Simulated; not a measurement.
G0W0 rungs for SrHfO3 (Pm-3m).

```yaml
crystal:
  lattice:
    - [4.11380, 0.00000, 0.00000]
    - [0.00000, 4.11380, 0.00000]
    - [0.00000, 0.00000, 4.11380]
  atoms:
    - { symbol: Sr, position: [0.50000, 0.50000, 0.50000] }
    - { symbol: Hf, position: [0.00000, 0.00000, 0.00000] }
    - { symbol: O, position: [0.50000, 0.00000, 0.00000] }
    - { symbol: O, position: [0.00000, 0.50000, 0.00000] }
    - { symbol: O, position: [0.00000, 0.00000, 0.50000] }
```

The cell and positions come from the Crystallography Open Database and are kept as given unless a step says otherwise. Spin-orbit coupling is left out unless a run names it.

Runs so far (start LDA, PAW set soft_1 files, 4×4×4 mesh). Times are wall times on 1 × NVIDIA H100 80GB HBM3 (shared by 3 runs) with 4 threads of AMD EPYC 7R13 (Zen 3), shared host, good to a factor of about two.

```csv
bands summed,cutoff (eV),gap on the mesh (eV),time
82,50,5.513,5.6 s
185,100,5.377,6.7 s
317,150,5.436,7.8 s
542,220,5.510,13 s
```

What should the next rung give, with 848 bands and screening to 300 eV, and where is the limit?

The error falls about as one over the bands when the cutoff rises with them. A line through the two highest rungs given predicts 5.547 eV; the run gave 5.554 eV, close to it. The two highest rungs put the limit near 5.631 eV, the pair below near 5.614 eV; their difference is a rough measure of what is unsettled in bands and cutoff; the mesh is a separate error.

Gaps are over the mesh's points; an edge off the mesh would be missed. Limits: not at the basis limit; no spin-orbit coupling; coarse k mesh.

[Paths, hosts, dates, memory and timing lines, banners, echoed tables and standing remarks are left out of the program output.]

[Logs are printed without paths, hosts, clocks, repeated set-up lines and the standing remarks that a program may print on its own settings, such as how far it seeks lower states.]

[Runs of the session that timed out or met a known fault of the program may be left out.]

[Cells called generated may have been cut or substituted from an entry of the Crystallography Open Database or the Materials Project.]

[Hosts, paths, dates, database ids (printed as entryN), source tags and the programs' standing remarks are cut or masked in the printed files.]
